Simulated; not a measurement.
# A scaling study of G0W0 on Sr2H3I (P-3m1)

How does the cost of G0W0 grow with the cell? The test case is Sr2H3I (P-3m1).

Program: an electronic-structure code. Level of theory: G0W0 on LDA, plane waves, PAW. Results are calculated unless marked as measured.

### Step 1. The structure

It takes space group P-3m1 (No. 164, trigonal). The conventional cell has a = 4.243 Å, b = 4.243 Å, c = 7.683 Å, α = 90.00°, β = 90.00°, γ = 120.00°. Nearest to Sr lie 7 H at 2.47 to 2.81 Å and 3 I at 3.48 Å. Nearest to H lie 6 H at 2.68 Å and 6 Sr at 2.81 Å. H has 4 Sr at 2.47 Å nearest. Nearest to I lie 6 Sr at 3.48 Å. Farther neighbours and most contacts between anions are not listed.

The cell and positions are those that the Materials Project relaxed with its own functionals (PBE, PBE+U or r2SCAN), kept fixed. Spin-orbit coupling is left out unless a step names it. The default PAW set here is soft_2. Its files were made with PBE.

### Step 2. 6 atoms (1×1×1 cells), 6×6×2 mesh

Now the one-shot GW correction: screening in the RPA, then the self-energy of the levels asked for.

Contents of input.yaml:

```yaml
crystal:
  lattice:
    - [4.2427287671, 0.0, 0.0]
    - [-2.1213643835, 3.6743108937, 0.0]
    - [0.0, 0.0, 7.68274743]
  atoms:
    - { symbol: Sr, position: [0.66666667, 0.33333333, 0.67865529] }
    - { symbol: Sr, position: [0.33333333, 0.66666667, 0.32134471] }
    - { symbol: H, position: [0.0, 0.0, 0.5] }
    - { symbol: H, position: [0.66666667, 0.33333333, 0.3572515] }
    - { symbol: H, position: [0.33333333, 0.66666667, 0.6427485] }
    - { symbol: I, position: [0.0, 0.0, 0.0] }
kpoints:
  mp_grid: { grid: [6, 6, 2] }
hamiltonian:
  xc: lda
scf:
  occupations: { method: fixed }
gw:
  n_empty_bands: 126
  ecut_chi: 60.0
  qp_bands: [v1, c1]
  qp_kpoints: band_edges
  screening: { model: contour_deformation }
```

The run is started by

```console
$ dft run input.yaml --threads 16 --pin off --max-ram 36864MiB --backend cpu --events-out ev --progress --plain --runs-dir out
```

Numbers of over 12 decimals in the logs are rounded to 6 here.

Log:

```text
Engine: dft, aarch64-unknown-linux-gnu
Pseudopotentials: kind: paw
Pseudopotential: Sr, paw, valence charge 10, recommended cutoff 420 eV (normal), Sr.paw
Pseudopotential: H, paw, valence charge 1, recommended cutoff 420 eV (normal), H.paw
Pseudopotential: I, paw, valence charge 17, recommended cutoff 420 eV (normal), I.paw
Functional definition: SPW92
  exchange = slater_x
  correlation = pw_c
Crystal: 6 atoms, lattice volume = 119.767 Å³
Basis set: ecut = 420 eV, 2335 PW (Γ)
Bands: 26, of which v1, the nominal top of the filled ones, is band 20 counted from 1 (19 counted from 0)
Symmetry: 12 space group operations
Space group: P-3m1 (ITA 164), of the structure as read, at distance tolerance 4.9e-5 Å
k-points: 14 of 72
Non-local potential: Sr, projectors of the file, l = 0: 3, l = 1: 2, l = 2: 2
Non-local potential: H, projectors of the file, l = 0: 2, l = 1: 1
Non-local potential: I, projectors of the file, l = 0: 2, l = 1: 2, l = 2: 2, l = 3: 2
PAW form: soft (Blöchl's): semilocal exchange-correlation on the pseudo side does not see the compensation charge
PAW frozen core: Sr, regenerated for the run's functional, and the local potential with it (the file was generated under x = pbe(κ = 0.804, μ = 0.219515), c = pbe(β = 0.066725))
PAW frozen core: I, regenerated for the run's functional, and the local potential with it (the file was generated under x = pbe(κ = 0.804, μ = 0.219515), c = pbe(β = 0.066725))
PAW one-centre angular grid: Sr, 110 points (default); XC on 64 Gauss nodes
PAW one-centre angular grid: H, 110 points (default); XC on 64 Gauss nodes
PAW one-centre angular grid: I, 590 points (default); XC on 64 Gauss nodes
Initial density: superposition of atomic densities (neutral atoms: chi_scale 0, normalization atom), corrected by the library's trained network
Initial wavefunctions: pseudopotential atomic-orbital guess
Functional: x = slater, c = lda
SCF iter   1: F=—  HF=-14296.895191 eV  |F-HF|=—  |Δ(HF+E_count)|=         —  Δρ=9.06e-3  dr2=8.04e-2  ethr=1.77e-3  ⟨swp⟩=6.3  Hψ=1655  notcnv=0  defer=42
preconditioner: auto → Resta (q_TF=auto, 2.273 Å⁻¹)  ε∞=4.2  [insulator: Δε(μ)=1.531 eV  Ē_g=6.568 eV  n_scr=22 (ndim 8)  ℏωp=11.8 eV  f_vac=0.000  ε∞_Penn≈4.2]
SCF iter   2: F=—  HF=-14296.874900 eV  |F-HF|=—  |Δ(HF+E_count)|=   2.03e-2  Δρ=4.07e-3  dr2=1.69e-2  ethr=2.01e-4  ⟨swp⟩=2.4  Hψ=569  notcnv=0  defer=50
SCF iter   3: F=—  HF=-14296.869890 eV  |F-HF|=—  |Δ(HF+E_count)|=   5.01e-3  Δρ=4.71e-4  dr2=1.88e-4  ethr=4.23e-5  ⟨swp⟩=2.9  Hψ=574  notcnv=0  defer=53
SCF iter   4: F=—  HF=-14296.869929 eV  |F-HF|=—  |Δ(HF+E_count)|=   3.86e-5  Δρ=8.19e-5  dr2=7.67e-6  ethr=4.69e-7  ⟨swp⟩=2.4  Hψ=563  notcnv=0  defer=53
SCF iter   5: F=—  HF=-14296.869928 eV  |F-HF|=—  |Δ(HF+E_count)|=   9.52e-7  Δρ=2.00e-5  dr2=4.77e-7  ethr=1.92e-8  ⟨swp⟩=2.0  Hψ=632  notcnv=0  defer=53
SCF iter   6: F=-14296.869928 eV  HF=-14296.869928 eV  |F-HF|=1.11e-8  |Δ(HF+E_count)|=   9.41e-8  Δρ=4.46e-6  dr2=2.91e-8  ethr=2.50e-10  ⟨swp⟩=14.1  Hψ=2229  notcnv=0
SCF 1 converged in 6 iterations: F = -14296.869928 eV  dr2 = 2.91e-8
[...]
NSCF: frozen V_eff on 14 k-points
G₀W₀ screening: q 1/14
[... further progress lines ...]
SCF converged after 6 iterations
Free energy (F): -14296.869928 eV
Harris-Foulkes:  -14296.869928 eV  (|F-HF|=1.11e-8)
Internal energy: -14296.869928 eV  (E = F + TS)
E sigma→0 (E₀):  -14296.869928 eV
Fermi energy:    7.055958 eV
--- Per-component energies (eV) ---
  E_band       = -589.566152
  E_kinetic    = 718.627498
  E_local      = -3413.901375  (includes V_loc(G=0)·N_el)
  E_nonlocal   = 330.128277
  E_hartree    = 1385.844731
  E_xc         = -496.924407
  E_vxc        = -486.865900  (∫ρ·V_xc dr)
  E_paw        = -9855.990117  (= ΣΔE_a)
  E_vpaw       = -509.240170  (= ΣTr[D̂ρ^β])
  E_aug_tail   = -0.003259  (compensation charges beyond the density's cutoff)
  E_ewald      = -2966.020762
  E_core_change = 1.369486  (= ΣΔE_core)
  E_smearing   = -0.000000  (= −TS)
  E_closure    = -0.000000  (closes the sum)
  Σ components = -14296.869928   (vs F -14296.869928, Δ=0.00e0)
--- Band table (eV; the first three rows and the last of 14) ---
  k-point 0: bands = [... 16 lower, 4.5435, 4.5658, 4.5658, 6.9414, 9.6308, 9.7141, 9.7141, 9.7823, ... 2 higher]
  k-point 1: bands = [... 16 lower, 3.9109, 4.5503, 4.5503, 7.0560, 9.3795, 9.4955, 9.4955, 10.3254, ... 2 higher]
  k-point 2: bands = [... 16 lower, 3.9057, 4.4135, 4.4325, 6.2126, 9.8140, 9.8276, 10.0603, 10.1678, ... 2 higher]
  k-point 13: bands = [... 16 lower, 3.1473, 4.2042, 4.2042, 4.3887, 9.8560, 9.8791, 9.8791, 11.0571, ... 2 higher]
--- G₀W₀: contour deformation, 6 samples at zero and on the imaginary axis and 1 off it, 72 q-points, 126 empty bands' worth ---
  eigenvalues of the whole cell's RPA ε∞ on this k-mesh (on a slab, of 1 + 4πα/V) = 4.3936, 4.7091, 4.7091; static W/v taken at q = 0 is 0.219676
  bands read: the sum over 146 bands ends inside a degenerate multiplet in 1 slot, whose members it reads at an even weight; the widest, k=1: bands 146 to 147 (counted from 1) at 1/2 each
  gw.qp_kpoints: band_edges: 10 of 14 stored k-points solved, in 1 pass; an edge of the gap read off the rows below is read off those points alone
    valence top: of the k-points left out ik 8 came nearest to being solved in a further pass, in band 20 (counted from 1, as in the quasiparticle table): it holds the edge there only if its correction is more favourable than any solved in that band by at least 1.564 eV; those differ by 0.181 eV
    conduction bottom: of the k-points left out ik 6 came nearest to being solved in a further pass, in band 21 (counted from 1, as in the quasiparticle table): it holds the edge there only if its correction is more favourable than any solved in that band by at least 0.455 eV; those differ by 0.261 eV
    ik  band        ε_KS         Σx   Σc(E_QP)       V_xc       Z   E_QP_lin       E_QP  E_QP is
     0    20      6.9414   -13.2148     1.6254   -10.8875  0.7727     6.2333     6.2395  root
     0    21      9.6308    -5.5956    -3.7947   -10.3615  0.8083    10.6162    10.6021  root
     1    20      7.0560   -13.4630     1.6854   -11.0526  0.7729     6.3244     6.3310  root
     1    21      9.3795    -5.8604    -3.7078   -10.5310  0.8151    10.3552    10.3423  root
     2    20      6.2126   -13.3338     1.7045   -10.9741  0.7693     5.5511     5.5574  root
     2    21      9.8140    -6.0766    -4.1577   -11.4060  0.7950    11.0108    10.9857  root
     3    20      6.1096   -13.0485     1.6866   -10.7059  0.7683     5.4470     5.4535  root
     3    21      9.1998    -5.9750    -4.0062   -11.0406  0.8008    10.2776    10.2591  root
     5    20      4.9953   -13.4854     2.1807   -10.5882  0.7524     4.2684     4.2789  root
     5    21      8.9802    -5.7550    -3.8965   -10.6281  0.8034     9.9717     9.9568  root
     7    20      4.5733   -14.0980     2.3823   -10.9724  0.7491     3.8189     3.8301  root
     7    21      8.9493    -5.2617    -3.7292    -9.9016  0.8104     9.8719     9.8601  root
     9    20      5.2910   -13.4210     2.0658   -10.6483  0.7571     4.5743     4.5840  root
     9    21      8.8096    -5.7368    -3.8915   -10.6273  0.8040     9.8237     9.8085  root
    10    20      4.6502   -14.3703     2.4285   -11.1758  0.7506     3.8722     3.8842  root
    10    21      9.0940    -5.6015    -3.8779   -10.4550  0.8041    10.0842    10.0695  root
    11    20      4.6251   -13.9451     2.3981   -10.8042  0.7461     3.8709     3.8823  root
    11    21      9.2235    -5.7568    -3.9339   -10.6736  0.8012    10.2220    10.2063  root
    12    20      4.4057   -15.4795     2.6373   -12.0056  0.7556     3.5545     3.5692  root
    12    21      8.9220    -5.4309    -3.8619   -10.2504  0.8056     9.8931     9.8795  root
```

It took 11 s on 16 threads of Arm Neoverse V2, shared host; peak memory 1.1 GiB; 2 min of CPU time.

The column dr2 measures how far the density is from self-consistency, as an energy; F and HF (Harris–Foulkes) agree once it is small.

This step gave:

| Property | Result |
| --- | --- |
| bands summed | 146 |
| RPA ε∞ on this mesh (eigenvalues) | 4.394, 4.709, 4.709 |
| plane waves in the screening matrix | 135 |
| q-points in the mesh | 72 |
| G0W0 gap on the mesh | 3.478 eV |
| k of the valence top | 0, 0, -0.5 |
| k of the conduction bottom | 0.1667, 0.1667, -0.5 |
| starting gap on the mesh | 1.754 eV |
| Z at the valence top | 0.7729 |
| Z at the conduction bottom | 0.8040 |
| least direct G0W0 gap on the computed points | 4.011 eV |

The gap on the mesh goes from 1.75 eV to 3.48 eV, a correction of +1.72 eV. Between the two edge states, bare exchange in place of the xc potential would open the gap by 7.30 eV, and correlation takes back 5.58 eV.

### Step 3. No symmetry, 6×6×2 mesh

input.yaml: that of step 2 with these lines changed.

```diff
@@ -12,2 +12,3 @@
     - { symbol: I, position: [0.0, 0.0, 0.0] }
+  symmetry: { detect: false }
 kpoints:
```

Log:

```text
[...]
Crystal: 6 atoms, lattice volume = 119.767 Å³
Basis set: ecut = 420 eV, 2335 PW (Γ)
Bands: 26, of which v1, the nominal top of the filled ones, is band 20 counted from 1 (19 counted from 0)
Symmetry: 1 space group operations
k-points: 40 of 72 (time reversal used)
[...]
5    21      8.9802    -5.7550    -3.8965   -10.6281  0.8034     9.9717     9.9568  root
[...]
37    20      4.6251   -13.9452     2.3981   -10.8042  0.7461     3.8709     3.8823  root
    37    21      9.2235    -5.7568    -3.9339   -10.6735  0.8012    10.2220    10.2063  root
    39    20      4.5733   -14.0980     2.3823   -10.9724  0.7491     3.8189     3.8301  root
    39    21      8.9493    -5.2617    -3.7292    -9.9016  0.8104     9.8719     9.8601  root
[key lines of the parts left out:]
SCF converged after 6 iterations
Free energy (F): -14296.869928 eV
Fermi energy:    7.055957 eV
```

It took 60 s on 16 threads; peak memory 2.1 GiB; 12 min of CPU time.

Numbers from this step:

```
bands summed                                 : 146
RPA ε∞ on this mesh (eigenvalues)            : 4.394, 4.709, 4.709
plane waves in the screening matrix          : 135
G0W0 gap on the mesh                         : 3.478 eV
k of the valence top                         : 0, 0, -0.5
k of the conduction bottom                   : 0.1667, -0.3333, -0.5
starting gap on the mesh                     : 1.754 eV
least direct G0W0 gap on the computed points : 4.011 eV
```

Against the run with 6×6×2 mesh, 126 empty bands, screening to 60 eV, the gap moves by +0.000 eV.

### Step 4. 1 thread, 6×6×2 mesh

input.yaml: that of step 3 with these lines changed.

```diff
@@ -12,3 +12,2 @@
     - { symbol: I, position: [0.0, 0.0, 0.0] }
-  symmetry: { detect: false }
 kpoints:
```

The run is started by

```console
$ dft run input.yaml --threads 1 --pin off --max-ram 36864MiB --backend cpu --events-out ev --progress --plain --runs-dir out
```

Log:

```text
[...]
Crystal: 6 atoms, lattice volume = 119.767 Å³
Basis set: ecut = 420 eV, 2335 PW (Γ)
Bands: 26, of which v1, the nominal top of the filled ones, is band 20 counted from 1 (19 counted from 0)
Symmetry: 12 space group operations
[...]
k-points: 14 of 72
[...]
3    21      9.1998    -5.9750    -4.0062   -11.0406  0.8008    10.2776    10.2591  root
[...]
11    20      4.6251   -13.9451     2.3981   -10.8042  0.7461     3.8709     3.8823  root
    11    21      9.2235    -5.7568    -3.9339   -10.6736  0.8012    10.2220    10.2063  root
    12    20      4.4057   -15.4795     2.6373   -12.0056  0.7556     3.5545     3.5692  root
    12    21      8.9220    -5.4309    -3.8619   -10.2504  0.8056     9.8931     9.8795  root
[key lines of the parts left out:]
SCF converged after 6 iterations
Free energy (F): -14296.869928 eV
Fermi energy:    7.055958 eV
```

Elapsed: 69 s, on 1 thread; peak memory 0.4 GiB.

Numbers from this step:

```yaml
bands_summed: 146
rpa_eps_infinity_on_this_mesh_eigenvalues: 4.394, 4.709, 4.709
plane_waves_in_the_screening_matrix: 135
g0w0_gap_on_the_mesh: 3.478 eV
k_of_the_valence_top: 0, 0, -0.5
k_of_the_conduction_bottom: 0.1667, 0.1667, -0.5
starting_gap_on_the_mesh: 1.754 eV
least_direct_g0w0_gap_on_the_computed_points: 4.011 eV
```

Against the run with 6×6×2 mesh, 126 empty bands, screening to 60 eV, the gap moves by +0.000 eV.

### Step 5. 2 threads, 6×6×2 mesh

input.yaml is that of step 4.

The run is started by

```console
$ dft run input.yaml --threads 2 --pin off --max-ram 36864MiB --backend cpu --events-out ev --progress --plain --runs-dir out
```

Log:

```text
[...]
Crystal: 6 atoms, lattice volume = 119.767 Å³
Basis set: ecut = 420 eV, 2335 PW (Γ)
Bands: 26, of which v1, the nominal top of the filled ones, is band 20 counted from 1 (19 counted from 0)
Symmetry: 12 space group operations
[...]
k-points: 14 of 72
[...]
3    21      9.1998    -5.9750    -4.0062   -11.0406  0.8008    10.2776    10.2591  root
[...]
11    20      4.6251   -13.9451     2.3981   -10.8042  0.7461     3.8709     3.8823  root
    11    21      9.2235    -5.7568    -3.9339   -10.6736  0.8012    10.2220    10.2063  root
    12    20      4.4057   -15.4795     2.6373   -12.0056  0.7556     3.5545     3.5692  root
    12    21      8.9220    -5.4309    -3.8619   -10.2504  0.8056     9.8931     9.8795  root
[key lines of the parts left out:]
SCF converged after 6 iterations
Free energy (F): -14296.869928 eV
Fermi energy:    7.055958 eV
```

Wall time 36 s (2 threads); peak memory 0.44 GiB.

Numbers from this step:

* bands summed: 146
* RPA ε∞ on this mesh (eigenvalues): 4.394, 4.709, 4.709
* plane waves in the screening matrix: 135
* G0W0 gap on the mesh: 3.478 eV
* k of the valence top: 0, 0, -0.5
* k of the conduction bottom: 0.1667, 0.1667, -0.5
* starting gap on the mesh: 1.754 eV
* least direct G0W0 gap on the computed points: 4.011 eV

Against the run with 6×6×2 mesh, 126 empty bands, screening to 60 eV, the gap moves by +0.000 eV.

### Step 6. 4 threads, 6×6×2 mesh

input.yaml is that of step 5.

The run is started by

```console
$ dft run input.yaml --threads 4 --pin off --max-ram 36864MiB --backend cpu --events-out ev --progress --plain --runs-dir out
```

Log:

```text
[...]
Crystal: 6 atoms, lattice volume = 119.767 Å³
Basis set: ecut = 420 eV, 2335 PW (Γ)
Bands: 26, of which v1, the nominal top of the filled ones, is band 20 counted from 1 (19 counted from 0)
Symmetry: 12 space group operations
[...]
k-points: 14 of 72
[...]
3    21      9.1998    -5.9750    -4.0062   -11.0406  0.8008    10.2776    10.2591  root
[...]
11    20      4.6251   -13.9451     2.3981   -10.8042  0.7461     3.8709     3.8823  root
    11    21      9.2235    -5.7568    -3.9339   -10.6736  0.8012    10.2220    10.2063  root
    12    20      4.4057   -15.4795     2.6373   -12.0056  0.7556     3.5545     3.5692  root
    12    21      8.9220    -5.4309    -3.8619   -10.2504  0.8056     9.8931     9.8795  root
[key lines of the parts left out:]
SCF converged after 6 iterations
Free energy (F): -14296.869928 eV
Fermi energy:    7.055958 eV
```

Wall time 21 s (4 threads); peak memory 0.55 GiB.

Numbers from this step:

- bands summed: 146
- RPA ε∞ on this mesh (eigenvalues): 4.394, 4.709, 4.709
- plane waves in the screening matrix: 135
- G0W0 gap on the mesh: 3.478 eV
- k of the valence top: 0, 0, -0.5
- k of the conduction bottom: 0.1667, 0.1667, -0.5
- starting gap on the mesh: 1.754 eV
- least direct G0W0 gap on the computed points: 4.011 eV

Against the run with 6×6×2 mesh, 126 empty bands, screening to 60 eV, the gap moves by +0.000 eV.

### Step 7. 8 threads, 6×6×2 mesh

input.yaml is that of step 6.

The run is started by

```console
$ dft run input.yaml --threads 8 --pin off --max-ram 36864MiB --backend cpu --events-out ev --progress --plain --runs-dir out
```

Log:

```text
[...]
Crystal: 6 atoms, lattice volume = 119.767 Å³
Basis set: ecut = 420 eV, 2335 PW (Γ)
Bands: 26, of which v1, the nominal top of the filled ones, is band 20 counted from 1 (19 counted from 0)
Symmetry: 12 space group operations
[...]
k-points: 14 of 72
[...]
3    21      9.1998    -5.9750    -4.0062   -11.0406  0.8008    10.2776    10.2591  root
[...]
11    20      4.6251   -13.9451     2.3981   -10.8042  0.7461     3.8709     3.8823  root
    11    21      9.2235    -5.7568    -3.9339   -10.6736  0.8012    10.2220    10.2063  root
    12    20      4.4057   -15.4795     2.6373   -12.0056  0.7556     3.5545     3.5692  root
    12    21      8.9220    -5.4309    -3.8619   -10.2504  0.8056     9.8931     9.8795  root
[key lines of the parts left out:]
SCF converged after 6 iterations
Free energy (F): -14296.869928 eV
Fermi energy:    7.055958 eV
```

It took 12 s on 8 threads; peak memory 0.76 GiB.

(Unchanged from step 4.)

Against the run with 6×6×2 mesh, 126 empty bands, screening to 60 eV, the gap moves by +0.000 eV.

### Step 8. 12 atoms (1×2×1 cells), 6×3×2 mesh

Contents of input.yaml:

```yaml
crystal:
  lattice:
    - [4.2427287671, 0.0, 0.0]
    - [-4.242728767, 7.3486217874, 0.0]
    - [0.0, 0.0, 7.68274743]
  atoms:
    - { symbol: Sr, position: [0.66666667, 0.166666665, 0.67865529] }
    - { symbol: Sr, position: [0.33333333, 0.333333335, 0.32134471] }
    - { symbol: H, position: [0.0, 0.0, 0.5] }
    - { symbol: H, position: [0.66666667, 0.166666665, 0.3572515] }
    - { symbol: H, position: [0.33333333, 0.333333335, 0.6427485] }
    - { symbol: I, position: [0.0, 0.0, 0.0] }
    - { symbol: Sr, position: [0.66666667, 0.666666665, 0.67865529] }
    - { symbol: Sr, position: [0.33333333, 0.833333335, 0.32134471] }
    - { symbol: H, position: [0.0, 0.5, 0.5] }
    - { symbol: H, position: [0.66666667, 0.666666665, 0.3572515] }
    - { symbol: H, position: [0.33333333, 0.833333335, 0.6427485] }
    - { symbol: I, position: [0.0, 0.5, 0.0] }
kpoints:
  mp_grid: { grid: [6, 3, 2] }
hamiltonian:
  xc: lda
scf:
  occupations: { method: fixed }
gw:
  n_empty_bands: 252
  ecut_chi: 60.0
  qp_bands: [v1, c1]
  qp_kpoints: band_edges
  screening: { model: contour_deformation }
```

The run is started by

```console
$ dft run input.yaml --threads 16 --pin off --max-ram 36864MiB --backend cpu --events-out ev --progress --plain --runs-dir out
```

Log:

```text
[...]
Crystal: 12 atoms, lattice volume = 239.534 Å³
Basis set: ecut = 420 eV, 4687 PW (Γ)
Bands: 52, of which v1, the nominal top of the filled ones, is band 40 counted from 1 (39 counted from 0)
Symmetry: 8 space group operations
[...]
k-points: 16 of 36
[...]
4    41      9.0940    -5.6016    -3.8781   -10.4550  0.8041    10.0842    10.0694  root
[...]
14    40      4.6503   -14.3703     2.4285   -11.1758  0.7506     3.8723     3.8843  root
    14    41      9.0940    -5.6016    -3.8781   -10.4550  0.8041    10.0841    10.0693  root
    15    40      4.6251   -13.9451     2.3982   -10.8042  0.7461     3.8709     3.8824  root
    15    41      9.2235    -5.7568    -3.9341   -10.6735  0.8012    10.2219    10.2061  root
[key lines of the parts left out:]
SCF converged after 6 iterations
Free energy (F): -28593.739856 eV
Fermi energy:    7.055965 eV
```

Wall time 49 s (16 threads); peak memory 4 GiB; 11 min of CPU time.

Numbers from this step:

- bands summed: 292
- RPA ε∞ on this mesh (eigenvalues): 4.394, 4.709, 4.709
- plane waves in the screening matrix: 257
- G0W0 gap on the mesh: 3.477 eV
- k of the valence top: 0, 0, -0.5
- k of the conduction bottom: 0.1667, 0.3333, -0.5
- starting gap on the mesh: 1.754 eV
- least direct G0W0 gap on the computed points: 3.529 eV

The gap on the mesh goes from 1.75 eV to 3.48 eV, a correction of +1.72 eV. Between the two edge states, bare exchange in place of the xc potential would open the gap by 7.30 eV, and correlation takes back 5.58 eV.

[end of part 1 of 2]

[Paths, hosts, dates, memory and timing lines, banners, echoed tables and standing remarks are left out of the program output.]

[Logs are printed without paths, hosts, clocks, repeated set-up lines and the standing remarks that a program may print on its own settings, such as how far it seeks lower states.]

[Runs of the session that timed out or met a known fault of the program may be left out.]

[Cells called generated may have been cut or substituted from an entry of the Crystallography Open Database or the Materials Project.]

[Hosts, paths, dates, database ids (printed as entryN), source tags and the programs' standing remarks are cut or masked in the printed files.]
